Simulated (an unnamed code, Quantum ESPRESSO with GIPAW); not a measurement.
# 23Na and 35Cl NMR of Na3YCl6, calculated, part 2 of 2

What would the 23Na NMR spectrum of Na3YCl6 look like, and which site gives which line?

Quantum ESPRESSO with GIPAW; PBEsol.

So far. Step 3 (Shieldings): An axis of order three or more runs through Y, Na(1) and Na(2), so two principal values coincide and the skew is ±1. In this run the largest span is that of Cl (site symmetry 1), with principal values 657.4, 666.9 and 935.6 ppm.

## Step 4: Quadrupolar couplings

Level of this step: DFT, PBEsol, plane-wave PAW, default files, scalar-relativistic, field gradients (unnamed code).

23Na and 35Cl have a quadrupole moment, which couples to the field gradient and broadens the lines. The gradient is a property of the ground-state density and needs no response; it is taken from a second code that counts the whole PAW charge. C_Q = eQV_zz/h, with Q = 0.104 barn for 23Na, -0.08112 barn for 35Cl.

This step: DFT, PBEsol, plane-wave PAW, default files (PAW set soft_2), scalar-relativistic, field gradients (unnamed code), on the same atoms.

The input, input.yaml:

```yaml
crystal:
  lattice:
    - [3.5092624694, 2.0260736314, 6.1718414015]
    - [-3.5092624694, 2.0260736314, 6.1718414015]
    - [0.0, -4.0521472627, 6.1718414015]
  atoms:
    - { symbol: "Y", position: [0.0, 0.0, 0.0] }
    - { symbol: Cl, position: [0.8912326538, 0.6290829777, 0.2212612] }
    - { symbol: Cl, position: [0.6290829777, 0.2212612, 0.8912326538] }
    - { symbol: Cl, position: [0.2212612, 0.8912326538, 0.6290829777] }
    - { symbol: Cl, position: [0.7787388, 0.1087673462, 0.3709170223] }
    - { symbol: Cl, position: [0.3709170223, 0.7787388, 0.1087673462] }
    - { symbol: Cl, position: [0.1087673462, 0.3709170223, 0.7787388] }
    - { symbol: Na, position: [0.8009553589, 0.8009553589, 0.8009553589] }
    - { symbol: Na, position: [0.5, 0.5, 0.5] }
    - { symbol: Na, position: [0.1990446411, 0.1990446411, 0.1990446411] }
kpoints:
  mp_grid: { grid: [3, 3, 3] }
scf:
  occupations: { method: fixed }
hamiltonian:
  xc: pbesol
output:
  forces: false
  stress: false
  efg: { quadrupole_moments_barn: { Cl: -0.08112, Na: 0.104 } }
```

Launch:

```
$ dft run input.yaml --threads 4 --pin off --max-ram 8192MiB --backend cpu --events-out ev --progress --plain --runs-dir out
```

What it wrote:

```text
[... set-up, SCF cycles and energies left out ...]
--- PAW observables at the nuclei: V_zz in 10²¹ V/m², potentials from the cell's mean, atoms counted from 1 ---
  atom   1  Y  V_zz =    -2.319384   η = 0.0000   by run symmetry: allowed
  atom   2  Cl V_zz =    +4.013437   η = 0.2313   by run symmetry: allowed   C_q = -7.8722 MHz
  atom   3  Cl V_zz =    +4.013437   η = 0.2313   by run symmetry: allowed   C_q = -7.8722 MHz
  atom   4  Cl V_zz =    +4.013437   η = 0.2313   by run symmetry: allowed   C_q = -7.8722 MHz
  atom   5  Cl V_zz =    +4.013437   η = 0.2313   by run symmetry: allowed   C_q = -7.8722 MHz
  atom   6  Cl V_zz =    +4.013437   η = 0.2313   by run symmetry: allowed   C_q = -7.8722 MHz
  atom   7  Cl V_zz =    +4.013437   η = 0.2313   by run symmetry: allowed   C_q = -7.8722 MHz
  atom   8  Na V_zz =    +0.386734   η = 0.0000   by run symmetry: allowed   C_q = +0.9725 MHz
  atom   9  Na V_zz =    +0.079029   η = 0.0000   by run symmetry: allowed   C_q = +0.1987 MHz
  atom  10  Na V_zz =    +0.386734   η = 0.0000   by run symmetry: allowed   C_q = +0.9725 MHz
[the lines on potentials at the nuclei are left out]
```

Wall time 0.63 s (4 threads of AMD EPYC 9R45, shared host); peak memory 0.72 GiB.

The same from gipaw.x, job efg, which warns that it leaves out the neighbours' augmentation charge. V_zz in 10²¹ V/m²:

```csv
site,unnamed code,gipaw.x,"η_Q, first","η_Q, second"
Y,-2.319,-2.095,0.00,0.00
Cl,4.013,3.656,0.23,0.29
Na(1),0.387,0.206,0.00,0.00
Na(2),0.079,-0.059,0.00,0.00
```

Among gradients over 0.05 the ratio is farthest from one on Na(2), even in sign; the first column is used below.

Among nuclei of half-integer spin the second-order effect is largest for 35Cl on Cl (spin 3/2, C_Q -7.87 MHz): at 9.4 T it moves the centre of gravity of the MAS line by -1023 ppm from δ_iso, and by a quarter of that at twice the field, by δ_Q = −(3/40)(C_Q/ν0)²(1 + η²/3)[I(I+1) − 3/4]/[I²(2I−1)²] × 10⁶ ppm with ν0 = 39.3 MHz. A line so broad is out of reach of MAS and is recorded static.

## Step 5: From shieldings to shifts

Spectra are read against a reference compound, and shifts rise as shieldings fall. A slope other than one corrects for the functional's tendency to overstate or understate differences of shielding.

To turn shieldings into shifts, lines fitted to measured solids are used. 23Na: δ = (539.3 − σ), zero at aqueous Na+, fitted to 4 measured values, from Na2Si2O5, NaCl, NaF and NaI, with a scatter of 2.1 ppm r.m.s., on σ without the shape term; 35Cl: δ = (909.6 − σ) / 1.084, zero at aqueous Cl-, fitted to 5 measured values, from AlCl3, CuCl, KCl, LiCl and NaCl, with a scatter of 4.3 ppm r.m.s., with σ taken with the shape term of a sphere (8.0 ppm here). Kinds of site that fitted badly were split off after the misses were seen, so the scatter is that of the points kept.

Covalently bonded atoms count as neighbours within 1.18 times the sum of their radii. Otherwise a cation's neighbours lie within 1.2 times its shortest bond (1.3 for large cations, each anion's radius taken off where they differ), and an anion's are the cations that count it.

```csv
site,atom no.,atoms in cell,surroundings,bonds (Å),δ_iso (ppm),C_Q (MHz),η_Q
Y,1,1,YCl6,2.623,-,-,-
Cl,2,6,bound to YNa3,2.62 to 2.95,136.8,-7.87,0.23
Na(1),8,2,NaCl6,2.74 to 2.95,-3.9,0.97,0.00
Na(2),9,1,NaCl6,2.800,-3.8,0.20,0.00
```

The 2 Na sites spread over 0.1 ppm in shielding, from Na(2) (least shielded) to Na(1).

Simulated spectrum: 23Na fast MAS, 14.1 T (158.9 MHz), central transition to second order, lines broadened by 0.8 ppm; rigid lattice, with dipolar and J couplings and satellite transitions left out.

δ (ppm), intensity and a bar:
```
    -0.47       0.00 
    -0.75       0.00 
    -1.03       0.01 
    -1.31       0.01 
    -1.57       0.01 
    -1.86       0.01 
    -2.14       0.02 #
    -2.40       0.02 #
    -2.68       0.03 #
    -2.96       0.08 ##
    -3.22       0.22 #######
    -3.50       0.57 #################
    -3.78       0.93 ############################
    -3.98       1.00 ##############################
    -4.06       0.99 ##############################
    -4.32       0.95 #############################
    -4.61       0.88 ###########################
    -4.89       0.82 ########################
    -5.15       0.75 ######################
    -5.43       0.56 #################
    -5.71       0.32 #########
    -5.97       0.17 #####
    -6.25       0.09 ###
    -6.53       0.04 #
    -6.81       0.02 #
    -7.07       0.02 
    -7.36       0.01 
    -7.64       0.01 
    -7.90       0.01 
    -8.18       0.01 
    -8.46       0.00 
    -8.72       0.00 
    -9.00       0.00 
    -9.28       0.00 
    -9.54       0.00
```

Most prominent maxima (ppm: height): -3.98: 1.00.

Simulated spectrum: 35Cl static powder, 23.5 T (98.1 MHz), central transition to second order, lines broadened by 23 ppm; rigid lattice, with dipolar and J couplings and satellite transitions left out.

δ (ppm), intensity and a bar:
```
      711       0.00 
      666       0.00 
      622       0.01 
      577       0.14 ####
      536       0.49 ###############
      492       0.78 #######################
      475       1.00 ##############################
      448       0.71 #####################
      407       0.53 ################
      362       0.44 #############
      318       0.40 ############
      277       0.38 ###########
      232       0.35 ###########
      188       0.33 ##########
      144       0.32 ##########
      103       0.31 #########
       58       0.30 #########
       14       0.31 #########
      -27       0.39 ############
      -72       0.46 ##############
     -116       0.47 ##############
     -157       0.50 ###############
     -201       0.53 ################
     -246       0.58 #################
     -290       0.68 ####################
     -331       0.93 ############################
     -341       1.00 ##############################
     -376       0.76 #######################
     -420       0.62 ###################
     -461       0.55 #################
     -505       0.50 ###############
     -550       0.46 ##############
     -591       0.09 ###
     -635       0.01 
     -680       0.00 
     -721       0.00
```

Most prominent maxima (ppm: height): 475: 1.00, -341: 1.00.

## Step 6: Outcome

```json
{"23Na shift": "-3.8, -3.9 ppm", "23Na size of C_Q": "0.20, 0.97 MHz", "35Cl shift": "136.8 ppm", "35Cl size of C_Q": "7.87 MHz", "89Y shielding without shape term": "2048.3 ppm"}
```

In words: 23Na has 2 sites, in the ratio 1:2: Na(2) (NaCl6) at a shift of -3.8 and Na(1) (NaCl6) at a shift of -3.9 ppm. The closest two lie 0.15 ppm apart, less than the scatter of the reference line; errors within one crystal cancel in part, but their order is not certain. 35Cl has one site (bound to YNa3), with isotropic shift 136.8 ppm and C_Q -7.87 MHz. No sound run at another cutoff or mesh is at hand, so convergence rests on the f-sum rule and on experience with these files. The scalar-relativistic files are used with non-relativistic response operators, which weighs most on the heavy atoms' own shieldings. This build of gipaw.x prints that it is not audited and that its numbers are no references by themselves. It also reports spline_ps as false although the input sets it; why was not traced. Without spin-orbit coupling, gradients at and beside the heavy atoms are unsure. The sphere term behind these shifts is unreliable in hexagonal and trigonal cells, by up to a few ppm.

[Banner, clock, file and message-heading lines were taken out of the pw.x and gipaw.x logs.]

[Logs are printed without paths, hosts, clocks, repeated set-up lines and the standing remarks that a program may print on its own settings, such as how far it seeks lower states.]

[Hosts, paths, dates, database ids (printed as entryN), source tags and the programs' standing remarks are cut or masked in the printed files.]

[Where no reference line passes its bar on scatter, no shift is given, so a measured shift of this compound may stand uncompared.]

[This study's Quantum ESPRESSO runs used a patched development version (8.0dev).]
